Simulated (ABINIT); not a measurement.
# C (Diamond): shift of the fundamental gap against temperature, fitted and tested on a withheld row

System: C (Diamond), 2 C in the cell, space group Fd-3m. Cell as run: a = 2.516, b = 2.516, c = 2.516 Å, angles 60.0, 60.0, 60.0°, 2 atoms. From the study “Zero-point renormalisation of the gap of C (Diamond) by perturbation theory”.

Method: DFT PBEsol, scalar-relativistic, plane waves, PseudoDojo norm-conserving pseudopotentials (ABINIT 10.8.3). Settings shared by all rows: cutoff 41 Ha, 16×16×16 k-mesh, fixed occupations, 4×4×4 q-mesh, fine mesh 16×16×16, 14 bands, sternheimer 1, zcut 0.01 eV, froehlich correction on.

Non-adiabatic Allen-Heine-Cardona theory, fixed cell.

Results; the value marked ? is withheld:

```csv
temperature (K),shift of the fundamental gap (meV)
0,-318
100,?
200,-319
300,-325
400,-336
500,-355
600,-379
700,-408
800,-439
```

**Question.** What shift of the fundamental gap should the row at temperature = 100 K hold? Fit a suitable law to the other rows.

**Law.** In a one-oscillator model the gap shift follows the Bose–Einstein number n = 1/(exp(Θ/T) − 1). A scan over Θ on the fitted rows gives the least misfit at Θ = 1430 K, and the rest is a straight line in n. In symbols, ΔE = c0 + c1 n, with shift of the fundamental gap in meV.

**Fit.** Least squares on 8 rows: the means are 0.0688198 for n and -359.875 for the value; the sums about the means are Sxx = 0.0396378 and Sxy = -23.7035. So c1 = Sxy/Sxx = -598 and c0 = -359.875 − c1 × 0.0688198 = -318.72.

```csv
temperature (K),n,computed,fit,computed − fit
0,0,-318,-318.7,0.7
200,7.855e-4,-319,-319.2,0.2
300,0.0085817,-325,-323.9,-1.1
400,0.028823,-336,-336.0,0.0
500,0.060748,-355,-355.0,0.0
600,0.10162,-379,-379.5,0.5
700,0.14897,-408,-407.8,-0.2
800,0.20103,-439,-438.9,-0.1
```

An adiabatic single oscillator would have c0 = c1/2 = -299 meV; the fit has c0 = -319 meV, close to that.

**Prediction.** At temperature = 100 K, n = 6.160e-7, so the law predicts -318.7 meV. The computed value is -318 meV, within one unit of its last digit of the prediction. The row lies between fitted rows, so this is an interpolation. The miss is of the size of the rounding of the printed values.

Wall times in the study that this comes from, which may hold more runs than are used here (ABINIT, PBEsol, C, 2 atoms, cutoff 41 Ha, q-mesh 4×4×4), all on 8 MPI ranks of Arm Neoverse N1, shared host:

| run | k-mesh | dense mesh | wall time |
| --- | --- | --- | --- |
| phonons and first-order potentials by linear response | 8×8×8 | – | 3.9 min |
| electron-phonon self-energy | 16×16×16 | 16×16×16 | 19 s |

Each time is that of one step. Some steps read the files of earlier runs, which need not all be listed here.

[Launcher and loader lines and one remark on files are left out of these logs.]

[Logs are printed without paths, hosts, clocks, repeated set-up lines and the standing remarks that a program may print on its own settings, such as how far it seeks lower states.]

[Hosts, paths, dates, database ids (printed as entryN), source tags and the programs' standing remarks are cut or masked in the printed files.]
